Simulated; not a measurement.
## Ru_Al (0) in a 64-atom cell of AlH3 (R-3c)

Wanted: the geometry of Ru_Al at charge 0 in AlH3 (R-3c), and the states that it brings. We take a cell of 64 host atoms with 1 Al taken out and 1 Ru put in.

Calculated with an electronic-structure code; plane-wave PAW DFT, PBEsol; relaxation and single points of a defect supercell.

## Step 1: The structure

The cell holds 64 atoms: 15 Al, 48 H and 1 Ru. Cell: a = 9.317 Å, b = 9.317 Å, c = 9.317 Å, α = 55.6°, β = 55.6°, γ = 55.6°. It derives from AlH3 (space group R-3c). Nearest the centre at fractional (0.500, 0.500, 0.500): Ru58 at 0.00 Å, H56 at 1.72 Å, H23 at 1.72 Å, H28 at 1.72 Å, H43 at 1.72 Å, H13 at 1.72 Å, H38 at 1.72 Å, H27 at 3.09 Å.

The host's dielectric constants go in as inputs: (4.97, 4.97, 5.17) for the electrons alone, (11.61, 11.61, 14.44) with the ions, computed on the host (DFPT, PBEsol).

The cell's shortest repeat is 8.7 Å.

The run is spin-polarised, with the moment locked to 5 μB.

## Step 2: Relaxation, PBEsol

Random displacements of about 0.08 Å break the site symmetry at the start, so that the relaxation can reach a distorted minimum if there is one. Forces are taken at the zone centre alone. The moment is locked at 5 μB to get this spin state; other moments, where tried, are runs of their own.

Contents of q0_M5.relax/input.yaml:

```yaml
crystal:
  lattice:
    - [4.34545329, 2.50884866, 7.8504545]
    - [-4.34545329, 2.50884866, 7.8504545]
    - [0.0, -5.01769722, 7.85045453]
  atoms:
    - { symbol: Al, position: [0.25, 0.25, 0.25] }
    - { symbol: Al, position: [0.0, 0.0, 0.0] }
    - { symbol: H, position: [0.20120597, 0.375, 0.04879403] }
    - { symbol: H, position: [0.375, 0.04879403, 0.20120597] }
    - { symbol: H, position: [0.45120597, 0.29879403, 0.125] }
    - { symbol: H, position: [0.125, 0.45120597, 0.29879403] }
    - { symbol: H, position: [0.29879403, 0.125, 0.45120597] }
    - { symbol: H, position: [0.04879403, 0.20120597, 0.375] }
    - { symbol: Al, position: [0.25, 0.25, 0.75] }
    - { symbol: Al, position: [0.0, 0.0, 0.5] }
    - { symbol: H, position: [0.20120597, 0.375, 0.54879403] }
    - { symbol: H, position: [0.375, 0.04879403, 0.70120597] }
    - { symbol: H, position: [0.45120597, 0.29879403, 0.625] }
    - { symbol: H, position: [0.125, 0.45120597, 0.79879403] }
    - { symbol: H, position: [0.29879403, 0.125, 0.95120597] }
    - { symbol: H, position: [0.04879403, 0.20120597, 0.875] }
    - { symbol: Al, position: [0.25, 0.75, 0.25] }
    - { symbol: Al, position: [0.0, 0.5, 0.0] }
    - { symbol: H, position: [0.20120597, 0.875, 0.04879403] }
    - { symbol: H, position: [0.375, 0.54879403, 0.20120597] }
    - { symbol: H, position: [0.45120597, 0.79879403, 0.125] }
    - { symbol: H, position: [0.125, 0.95120597, 0.29879403] }
    - { symbol: H, position: [0.29879403, 0.625, 0.45120597] }
    - { symbol: H, position: [0.04879403, 0.70120597, 0.375] }
    - { symbol: Al, position: [0.25, 0.75, 0.75] }
    - { symbol: Al, position: [0.0, 0.5, 0.5] }
    - { symbol: H, position: [0.20120597, 0.875, 0.54879403] }
    - { symbol: H, position: [0.375, 0.54879403, 0.70120597] }
    - { symbol: H, position: [0.45120597, 0.79879403, 0.625] }
    - { symbol: H, position: [0.125, 0.95120597, 0.79879403] }
    - { symbol: H, position: [0.29879403, 0.625, 0.95120597] }
    - { symbol: H, position: [0.04879403, 0.70120597, 0.875] }
    - { symbol: Al, position: [0.75, 0.25, 0.25] }
    - { symbol: Al, position: [0.5, 0.0, 0.0] }
    - { symbol: H, position: [0.70120597, 0.375, 0.04879403] }
    - { symbol: H, position: [0.875, 0.04879403, 0.20120597] }
    - { symbol: H, position: [0.95120597, 0.29879403, 0.125] }
    - { symbol: H, position: [0.625, 0.45120597, 0.29879403] }
    - { symbol: H, position: [0.79879403, 0.125, 0.45120597] }
    - { symbol: H, position: [0.54879403, 0.20120597, 0.375] }
    - { symbol: Al, position: [0.75, 0.25, 0.75] }
    - { symbol: Al, position: [0.5, 0.0, 0.5] }
    - { symbol: H, position: [0.70120597, 0.375, 0.54879403] }
    - { symbol: H, position: [0.875, 0.04879403, 0.70120597] }
    - { symbol: H, position: [0.95120597, 0.29879403, 0.625] }
    - { symbol: H, position: [0.625, 0.45120597, 0.79879403] }
    - { symbol: H, position: [0.79879403, 0.125, 0.95120597] }
    - { symbol: H, position: [0.54879403, 0.20120597, 0.875] }
    - { symbol: Al, position: [0.75, 0.75, 0.25] }
    - { symbol: Al, position: [0.5, 0.5, 0.0] }
    - { symbol: H, position: [0.70120597, 0.875, 0.04879403] }
    - { symbol: H, position: [0.875, 0.54879403, 0.20120597] }
    - { symbol: H, position: [0.95120597, 0.79879403, 0.125] }
    - { symbol: H, position: [0.625, 0.95120597, 0.29879403] }
    - { symbol: H, position: [0.79879403, 0.625, 0.45120597] }
    - { symbol: H, position: [0.54879403, 0.70120597, 0.375] }
    - { symbol: Al, position: [0.75, 0.75, 0.75] }
    - { symbol: Ru, position: [0.5, 0.5, 0.5], spin: 5.0 }
    - { symbol: H, position: [0.70120597, 0.875, 0.54879403] }
    - { symbol: H, position: [0.875, 0.54879403, 0.70120597] }
    - { symbol: H, position: [0.95120597, 0.79879403, 0.625] }
    - { symbol: H, position: [0.625, 0.95120597, 0.79879403] }
    - { symbol: H, position: [0.79879403, 0.625, 0.95120597] }
    - { symbol: H, position: [0.54879403, 0.70120597, 0.875] }
  host:
    repeats: [2, 2, 2]
    atoms:
      - { symbol: Al, position: [0.5, 0.5, 0.5] }
      - { symbol: Al, position: [0.0, 0.0, 0.0] }
      # ... 6 more atoms of the perfect host
basis:
  ecutwfc: 420
  xc_grid: 2
hamiltonian:
  xc: pbesol
kpoints:
  mp_grid: { grid: [1, 1, 1] }
magnetization:
  spin_polarized: true
  initial_magnetization: 5
  spin_locking: { lock_magnetization: hard }
scf:
  occupations: { method: fixed }
  max_iter: 100
output:
  forces: true
  charged_corrections:
    epsilon: [4.97, 4.97, 5.17]
    static_epsilon: [11.61, 11.61, 14.44]
    defect_position: [0.5, 0.5, 0.5]
relax:
  f_tol: 0.01
  max_steps: 80
  random_displacement: { amplitude: 0.08, seed: 7913 }
checkpoint:
  write: "../q0_M5.relax.run"
  compress: false
  write_wavefunctions: true
  write_every: 100000
```

The run is started by

```
> dft run input.yaml --threads 2 --pin off --max-ram 3768MiB --backend cpu --events-out ev --progress --plain --runs-dir out
```

Numbers of over 12 decimals in the logs are rounded to 6 here.

Log:

```text
[... repeated set-up lines and file paths are left out, and long positions are rounded to six places ...]
Engine: dft, aarch64-unknown-linux-gnu
Pseudopotentials: kind: paw
Pseudopotential: Al, paw, valence charge 3, recommended cutoff 420 eV (normal), Al.paw
Pseudopotential: H, paw, valence charge 1, recommended cutoff 420 eV (normal), H.paw
Pseudopotential: Ru, paw, valence charge 16, recommended cutoff 420 eV (normal), Ru.paw
Functional definition: PBEsol
  exchange = pbesol_x
  correlation = pbesol_c
Crystal: 64 atoms, lattice volume = 513.518 Å³
Basis set: ecut = 420 eV, 10017 PW (Γ), exchange–correlation on 128×128×128 points (8 copies of the dense FFT grid, shifted against one another)
Bands: 121, of which v1, the nominal top of the filled ones, is band 55 counted from 1 (54 counted from 0)
Symmetry: 1 space group operations
k-points: 1
Non-local potential: Al, projectors of the file, l = 0: 2, l = 1: 2, l = 2: 1
Non-local potential: H, projectors of the file, l = 0: 2, l = 1: 1
Non-local potential: Ru, projectors of the file, l = 0: 3, l = 1: 2, l = 2: 2, l = 3: 1
PAW form: soft (Blöchl's): semilocal exchange-correlation on the pseudo side does not see the compensation charge
PAW frozen core: Al, regenerated for the run's functional, and the local potential with it (the file was generated under x = pbe(κ = 0.804, μ = 0.219515), c = pbe(β = 0.066725))
PAW frozen core: Ru, regenerated for the run's functional, and the local potential with it (the file was generated under x = pbe(κ = 0.804, μ = 0.219515), c = pbe(β = 0.066725))
PAW one-centre angular grid: Al, 110 points (default); XC on 64 Gauss nodes
PAW one-centre angular grid: H, 110 points (default); XC on 64 Gauss nodes
PAW one-centre angular grid: Ru, 590 points (default); XC on 64 Gauss nodes
Initial density: superposition of atomic densities (chi_scale 0.1, normalization cell, long waves kept (reshape's long-wave potential 0.10 eV rms))
Starting moments: Σ|m| = 5 μB on 1 of 64 sites
Initial wavefunctions: pseudopotential atomic-orbital guess
Functional: x = pbesol(κ = 0.804, μ = 0.123457), c = pbesol(β = 0.046)
SCF iter   1: F=—  HF=-14448.844414 eV  |F-HF|=—  |Δ(HF+E_count)|=         —  Δρ=9.00e-2 (↑9.00e-2 ↓4.65e-2)  dr2=1.25e2  dr2_m=6.98e0  M=5.000 μB ∫|m|=5.148 μB  β_m=0.30  ethr=3.10e-3  ⟨swp⟩=5.5  Hψ=790  notcnv=0  defer=115
preconditioner: auto → Resta (q_TF=auto, 2.107 Å⁻¹)  ε∞=3.0  [insulator: Δε(μ)=0.042 eV  Ē_g=11.646 eV  n_scr=70 (ndim 8)  ℏωp=16.5 eV  f_vac=0.000  ε∞_Penn≈3.0]
spin=Collinear: Resta preconditioning applied to the charge; magnetization (m = ρ↑ − ρ↓) channel mixes plain (no charge-response kernel on spin).
SCF iter   2: F=—  HF=-14431.355251 eV  |F-HF|=—  |Δ(HF+E_count)|=    1.75e1  Δρ=4.75e-2 (↑3.14e-2 ↓4.75e-2)  dr2=3.10e1  dr2_m=2.51e0  M=5.000 μB ∫|m|=5.006 μB  β_m=0.29  ethr=3.10e-3  ⟨swp⟩=4.0  Hψ=460  notcnv=0  defer=125
SCF iter   3: F=—  HF=-14429.733401 eV  |F-HF|=—  |Δ(HF+E_count)|=    1.62e0  Δρ=3.07e-2 (↑3.07e-2 ↓2.58e-2)  dr2=1.71e1  dr2_m=6.43e-1  M=5.000 μB ∫|m|=5.097 μB  β_m=0.38  ethr=3.10e-3  ⟨swp⟩=3.0  Hψ=384  notcnv=0  defer=122
SCF iter   4: F=—  HF=-14426.887228 eV  |F-HF|=—  |Δ(HF+E_count)|=    2.85e0  Δρ=3.07e-2 (↑9.97e-3 ↓3.07e-2)  dr2=1.56e1  dr2_m=1.16e0  M=5.000 μB ∫|m|=5.029 μB  β_m=0.33  ethr=3.10e-3  ⟨swp⟩=2.5  Hψ=365  notcnv=0  defer=123
SCF iter   5: F=—  HF=-14426.333419 eV  |F-HF|=—  |Δ(HF+E_count)|=   5.54e-1  Δρ=8.91e-3 (↑4.81e-3 ↓8.91e-3)  dr2=8.24e-1  dr2_m=1.29e-1  M=5.000 μB ∫|m|=5.022 μB  β_m=0.41  ethr=3.10e-3  ⟨swp⟩=2.0  Hψ=262  notcnv=0  defer=122
SCF iter   6: F=—  HF=-14426.304139 eV  |F-HF|=—  |Δ(HF+E_count)|=   2.93e-2  Δρ=4.66e-3 (↑3.82e-3 ↓4.66e-3)  dr2=6.27e-2  dr2_m=6.82e-2  M=5.000 μB ∫|m|=5.058 μB  β_m=0.67  ethr=7.56e-4  ⟨swp⟩=1.5  Hψ=125  notcnv=0  defer=122
SCF iter   7: F=—  HF=-14426.351927 eV  |F-HF|=—  |Δ(HF+E_count)|=   4.78e-2  Δρ=4.89e-3 (↑1.71e-3 ↓4.89e-3)  dr2=3.83e-1  dr2_m=3.60e-2  M=5.000 μB ∫|m|=5.044 μB  β_m=0.67  ethr=5.75e-5  ⟨swp⟩=2.0  Hψ=234  notcnv=0  defer=129
SCF iter   8: F=—  HF=-14426.352238 eV  |F-HF|=—  |Δ(HF+E_count)|=   3.11e-4  Δρ=3.27e-3 (↑8.35e-4 ↓3.27e-3)  dr2=1.54e-1  dr2_m=1.43e-2  M=5.000 μB ∫|m|=5.066 μB  β_m=0.57  ethr=5.75e-5  ⟨swp⟩=2.0  Hψ=252  notcnv=0  defer=128
SCF iter   9: F=—  HF=-14426.349161 eV  |F-HF|=—  |Δ(HF+E_count)|=   3.08e-3  Δρ=1.99e-3 (↑4.86e-4 ↓1.99e-3)  dr2=4.92e-2  dr2_m=5.23e-3  M=5.000 μB ∫|m|=5.076 μB  β_m=0.74  ethr=5.75e-5  ⟨swp⟩=2.0  Hψ=190  notcnv=0  defer=123
SCF iter  10: F=—  HF=-14426.348394 eV  |F-HF|=—  |Δ(HF+E_count)|=   7.67e-4  Δρ=1.36e-3 (↑1.72e-4 ↓1.36e-3)  dr2=2.18e-2  dr2_m=2.44e-3  M=5.000 μB ∫|m|=5.076 μB  β_m=0.83  ethr=4.51e-5  ⟨swp⟩=1.0  Hψ=122  notcnv=0  defer=121
SCF iter  11: F=—  HF=-14426.347784 eV  |F-HF|=—  |Δ(HF+E_count)|=   6.10e-4  Δρ=7.36e-4 (↑1.90e-4 ↓7.36e-4)  dr2=3.57e-3  dr2_m=7.73e-4  M=5.000 μB ∫|m|=5.078 μB  β_m=0.82  ethr=2.00e-5  ⟨swp⟩=2.0  Hψ=124  notcnv=0  defer=122
SCF iter  12: F=—  HF=-14426.347793 eV  |F-HF|=—  |Δ(HF+E_count)|=   8.69e-6  Δρ=4.37e-4 (↑1.72e-4 ↓4.37e-4)  dr2=8.96e-4  dr2_m=3.20e-4  M=5.000 μB ∫|m|=5.078 μB  β_m=0.91  ethr=3.28e-6  ⟨swp⟩=1.0  Hψ=122  notcnv=0  defer=121
SCF iter  13: F=—  HF=-14426.348112 eV  |F-HF|=—  |Δ(HF+E_count)|=   3.19e-4  Δρ=9.33e-5 (↑9.33e-5 ↓8.92e-5)  dr2=6.37e-5  dr2_m=2.43e-5  M=5.000 μB ∫|m|=5.078 μB  β_m=0.84  ethr=8.22e-7  ⟨swp⟩=2.0  Hψ=230  notcnv=0  defer=120
SCF iter  14: F=—  HF=-14426.348113 eV  |F-HF|=—  |Δ(HF+E_count)|=   4.39e-7  Δρ=1.78e-5 (↑1.78e-5 ↓1.26e-5)  dr2=1.80e-6  dr2_m=5.31e-7  M=5.000 μB ∫|m|=5.078 μB  β_m=0.92  ethr=2.29e-9  ⟨swp⟩=3.5  Hψ=683  notcnv=0
SCF iter  15: F=-14426.348113 eV  HF=-14426.348113 eV  |F-HF|=2.87e-7  |Δ(HF+E_count)|=   4.95e-7  Δρ=4.65e-6 (↑4.34e-6 ↓4.65e-6)  dr2=4.31e-7  dr2_m=4.90e-8  M=5.000 μB ∫|m|=5.078 μB  ethr=1.65e-9  ⟨swp⟩=3.5  Hψ=469  notcnv=0
SCF 1 converged in 15 iterations: F = -14426.348113 eV  dr2 = 4.31e-7
  greatest PAW one-centre occupation: 1.001 electrons in one spin orbital (limit 2), on the Ru atom at site 57 (counted from 0), in its partial waves of l = 0
relax step   1: F+E_penalty+E_count = -14426.34811304 eV  Δ(F+E_penalty+E_count) = +0.000e0 eV  max|allowed force component| = 1.449e0 eV/Å  Δτ_max = 0.0000 Å  (15 SCF iters, dr2 threshold 2.50e-6 eV, accepted)
[... the SCF cycles and remarks between the steps are left out from here to the last step ...]
relax step   2: F+E_penalty+E_count = -14427.90998715 eV  Δ(F+E_penalty+E_count) = -1.562e0 eV  max|allowed force component| = 6.875e-1 eV/Å  Δτ_max = 0.1785 Å  (11 SCF iters, dr2 threshold 1.00e-4 eV, accepted)
relax step   3: F+E_penalty+E_count = -14428.38798857 eV  Δ(F+E_penalty+E_count) = -4.780e-1 eV  max|allowed force component| = 8.699e-1 eV/Å  Δτ_max = 0.2000 Å  (10 SCF iters, dr2 threshold 2.95e-5 eV, accepted)
relax step   4: F+E_penalty+E_count = -14428.71138891 eV  Δ(F+E_penalty+E_count) = -3.234e-1 eV  max|allowed force component| = 4.457e-1 eV/Å  Δτ_max = 0.1952 Å  (6 SCF iters, dr2 threshold 1.00e-4 eV, accepted)
relax step   5: F+E_penalty+E_count = -14428.86710090 eV  Δ(F+E_penalty+E_count) = -1.557e-1 eV  max|allowed force component| = 2.903e-1 eV/Å  Δτ_max = 0.2000 Å  (6 SCF iters, dr2 threshold 5.22e-5 eV, accepted)
relax step   6: F+E_penalty+E_count = -14428.94649858 eV  Δ(F+E_penalty+E_count) = -7.940e-2 eV  max|allowed force component| = 2.234e-1 eV/Å  Δτ_max = 0.1906 Å  (6 SCF iters, dr2 threshold 2.21e-5 eV, accepted)
relax step   7: F+E_penalty+E_count = -14428.94983097 eV  Δ(F+E_penalty+E_count) = -3.332e-3 eV  max|allowed force component| = 1.634e-1 eV/Å  Δτ_max = 0.1851 Å  (6 SCF iters, dr2 threshold 2.12e-5 eV, accepted)
relax step   8: F+E_penalty+E_count = -14428.97038518 eV  Δ(F+E_penalty+E_count) = -2.055e-2 eV  max|allowed force component| = 4.428e-2 eV/Å  Δτ_max = 0.0785 Å  (6 SCF iters, dr2 threshold 1.43e-5 eV, accepted)
relax step   9: F+E_penalty+E_count = -14428.97115506 eV  Δ(F+E_penalty+E_count) = -7.699e-4 eV  max|allowed force component| = 2.957e-2 eV/Å  Δτ_max = 0.0219 Å  (7 SCF iters, dr2 threshold 1.44e-7 eV, accepted)
relax step  10: F+E_penalty+E_count = -14428.97152268 eV  Δ(F+E_penalty+E_count) = -3.676e-4 eV  max|allowed force component| = 2.773e-2 eV/Å  Δτ_max = 0.0153 Å  (7 SCF iters, accepted)
relax step  11: F+E_penalty+E_count = -14428.97180199 eV  Δ(F+E_penalty+E_count) = -2.793e-4 eV  max|allowed force component| = 2.416e-3 eV/Å  Δτ_max = 0.0064 Å  (5 SCF iters, dr2 threshold 3.43e-7 eV, accepted)
iter 1 solved again at ethr=7.21e-11 eV; its pass at ethr=3.10e-3 eV (dr2=7.86e-8 eV) is discarded
SCF iter   1: F=—  HF=-14428.971802 eV  |F-HF|=—  |Δ(HF+E_count)|=         —  Δρ=2.70e-6 (↑2.70e-6 ↓1.97e-6)  dr2=7.90e-8  dr2_m=6.03e-9  M=5.000 μB ∫|m|=5.039 μB  β_m=0.30  ethr=7.21e-11  ⟨swp⟩=1.0  Hψ=588  notcnv=0  defer=120
SCF iter   2: F=-14428.971802 eV  HF=-14428.971802 eV  |F-HF|=3.91e-9  |Δ(HF+E_count)|=   2.31e-9  Δρ=1.86e-6 (↑1.86e-6 ↓1.40e-6)  dr2=3.71e-8  dr2_m=3.26e-9  M=5.000 μB ∫|m|=5.039 μB  ethr=7.21e-11  ⟨swp⟩=3.0  Hψ=427  notcnv=0
SCF 12 converged in 2 iterations: F = -14428.971802 eV  dr2 = 3.71e-8
relax step  12: F+E_penalty+E_count = -14428.97180200 eV  Δ(F+E_penalty+E_count) = -1.123e-8 eV  max|allowed force component| = 2.415e-3 eV/Å  Δτ_max = 0.0000 Å  (2 SCF iters, accepted)
NSCF: frozen V_eff on 1 k-points
the band table was solved once a step of the walk had ended and its energy, with any forces and stress, was formed, with the checks that follow a solve (1648 applications of the Hamiltonian). They found nothing against the state; [...]
SCF converged after 2 iterations
Magnetization: 5.0000 μB (57.0000 up, 52.0000 down)
Absolute magnetization: 5.0415 μB (∫|ρ↑−ρ↓|, with the PAW one-centre terms)
Spin contamination: 0.0109 ħ² per cell (⟨S²⟩ above its minimum at these occupations)
Per-site moments (μB) at R_I (Å): [(0.00121333, 0.710786), (0.00184888, 0.707756), (0.000322029, 0.714049), [... 61 left out ...]
Free energy (F): -14428.971802 eV
Harris-Foulkes:  -14428.971802 eV  (|F-HF|=3.91e-9)
Internal energy: -14428.971802 eV  (E = F + TS)
E sigma→0 (E₀):  -14428.971802 eV
Fermi energy:    3.365107 (↑ 3.788167, ↓ 1.754839) eV
--- Per-component energies (eV) ---
  E_band       = -492.487853
  E_kinetic    = 1526.329072
  E_local      = -3905.736219  (includes V_loc(G=0)·N_el)
  E_nonlocal   = 560.892537
  E_hartree    = 1430.898540
  E_xc         = -1203.913720
  E_vxc        = -1228.855400  (∫ρ·V_xc dr)
  E_paw        = -10243.901370  (= ΣΔE_a)
  E_vpaw       = -306.856262  (= ΣTr[D̂ρ^β])
  E_aug_tail   = -0.059418  (compensation charges beyond the density's cutoff)
  E_ewald      = -2594.021606
  E_core_change = 0.540381  (= ΣΔE_core)
  E_smearing   = -0.000000  (= −TS)
  E_closure    = -0.000000  (closes the sum)
  Σ components = -14428.971802   (vs F -14428.971802, Δ=0.00e0)
--- Forces (eV/Å), atoms counted from 1 ---
  atom   1  Al     0.00032435    -0.00000175     0.00123561
  atom   2  Al     0.00138681    -0.00007773    -0.00070512
  [... 10 atoms left out ...]
  atom  13  H      0.00014130    -0.00054058    -0.00052167
  [... 9 atoms left out ...]
  atom  23  H     -0.00092440     0.00005251     0.00002937
  [... 3 atoms left out ...]
  atom  27  H      0.00065311    -0.00005847     0.00053578
  atom  28  H      0.00012550     0.00229396     0.00011652
  [... 9 atoms left out ...]
  atom  38  H      0.00007335    -0.00028279     0.00027119
  [... 4 atoms left out ...]
  atom  43  H      0.00057977     0.00041556     0.00065508
  [... 4 atoms left out ...]
  atom  48  H     -0.00119406     0.00037968    -0.00002610
  [... 3 atoms left out ...]
  atom  52  H      0.00166891     0.00134241    -0.00103685
  [... 3 atoms left out ...]
  atom  56  H      0.00021014     0.00024878    -0.00028296
  [... 1 atom left out ...]
  atom  58  Ru     0.00178051    -0.00075302    -0.00085292
  [... 6 atoms left out ...]
  max |Σ_I F_I| component: 5.34e-5 eV/Å
--- Band table (eV) ---
  k-point 0 ↑: bands = ["-70.6582", "-40.7849", "-40.7572", "-40.6120", [... 113 left out ...] "13.4076", "13.4801", "13.6983", "13.9092"]
  k-point 0 ↓: bands = ["-68.7117", "-38.7225", "-38.6877", "-38.6195", [... 113 left out ...] "13.5595", "13.6498", "13.8542", "14.0567"]
--- Relaxed structure (12 steps of the walk, 12 accepted, 0 SCFs on fresh bases) ---
  F+E_penalty+E_count = -14428.97180200 eV   max|allowed force component| = 2.415e-3 eV/Å
  atoms:
    - { symbol: Al, position: [0.250661, 0.253393, 0.245852] }
    - { symbol: Al, position: [-0.005935, -0.002270, 0.010671] }
    [... 10 atoms left out ...]
    - { symbol: H, position: [0.460726, 0.258763, 0.591691] }
    [... 9 atoms left out ...]
    - { symbol: H, position: [0.327002, 0.607617, 0.453176] }
    [... 3 atoms left out ...]
    - { symbol: H, position: [0.200779, 0.882954, 0.546770] }
    - { symbol: H, position: [0.367657, 0.561129, 0.713029] }
    [... 9 atoms left out ...]
    - { symbol: H, position: [0.614362, 0.446470, 0.319252] }
    [... 4 atoms left out ...]
    - { symbol: H, position: [0.741100, 0.384329, 0.524429] }
    [... 4 atoms left out ...]
    - { symbol: H, position: [0.545058, 0.222958, 0.829400] }
    [... 3 atoms left out ...]
    - { symbol: H, position: [0.883650, 0.545295, 0.199185] }
    [... 3 atoms left out ...]
    - { symbol: H, position: [0.562659, 0.655002, 0.398574] }
    [... 1 atom left out ...]
    - { symbol: Ru, position: [0.505621, 0.429355, 0.571751] }
    [... 6 atoms left out ...]
```

Wall time 67 s (2 threads of Arm Neoverse V2, shared host); peak memory 0.75 GiB.

The steps of the relaxation:

```tsv
step	energy less that of the first step (eV)	largest force component (eV/Å)
1	0.0000	1.4486
2	-1.5619	0.6875
3	-2.0399	0.8699
4	-2.3633	0.4457
5	-2.5190	0.2903
6	-2.5984	0.2234
7	-2.6017	0.1634
8	-2.6223	0.0443
9	-2.6230	0.0296
10	-2.6234	0.0277
11	-2.6237	0.0024
12	-2.6237	0.0024
```

The atoms that moved most (Å, from the sites as typed, ahead of the random displacement, the mean shift of all atoms taken out):

```tsv
atom	dx	dy	dz	length
Ru58	0.319	-0.522	0.060	0.614
H13	0.203	0.092	-0.493	0.541
H48	-0.124	0.276	-0.209	0.367
H43	0.120	0.247	0.203	0.342
H56	0.248	-0.198	-0.061	0.323
H23	0.185	0.019	0.108	0.215
H14	0.107	0.117	0.093	0.184
H28	-0.098	-0.045	0.140	0.177
```

The largest force component ends at 0.0024 eV/Å, within the tolerance of 0.01 eV/Å. The energy fell by 2.62 eV, counted from the randomly displaced start.

Neighbours of Ru58 at the end:

```tsv
atom	distance (Å)
H28	1.739
H13	1.751
H43	1.806
H23	1.905
H38	1.911
H56	1.941
H48	2.140
H14	2.693
```

(Part 1 of 2 ends here.)

[Logs are printed without paths, hosts, clocks, repeated set-up lines and the standing remarks that a program may print on its own settings, such as how far it seeks lower states.]

[Hosts, paths, dates, database ids (printed as entryN), source tags and the programs' standing remarks are cut or masked in the printed files.]

[A defect's name tells the site on which it was built; relaxed atoms can leave that site.]

[For some hosts the program warned that the k-mesh of the response run may be too coarse for force constants and the static dielectric constant; such warnings are not shown here.]
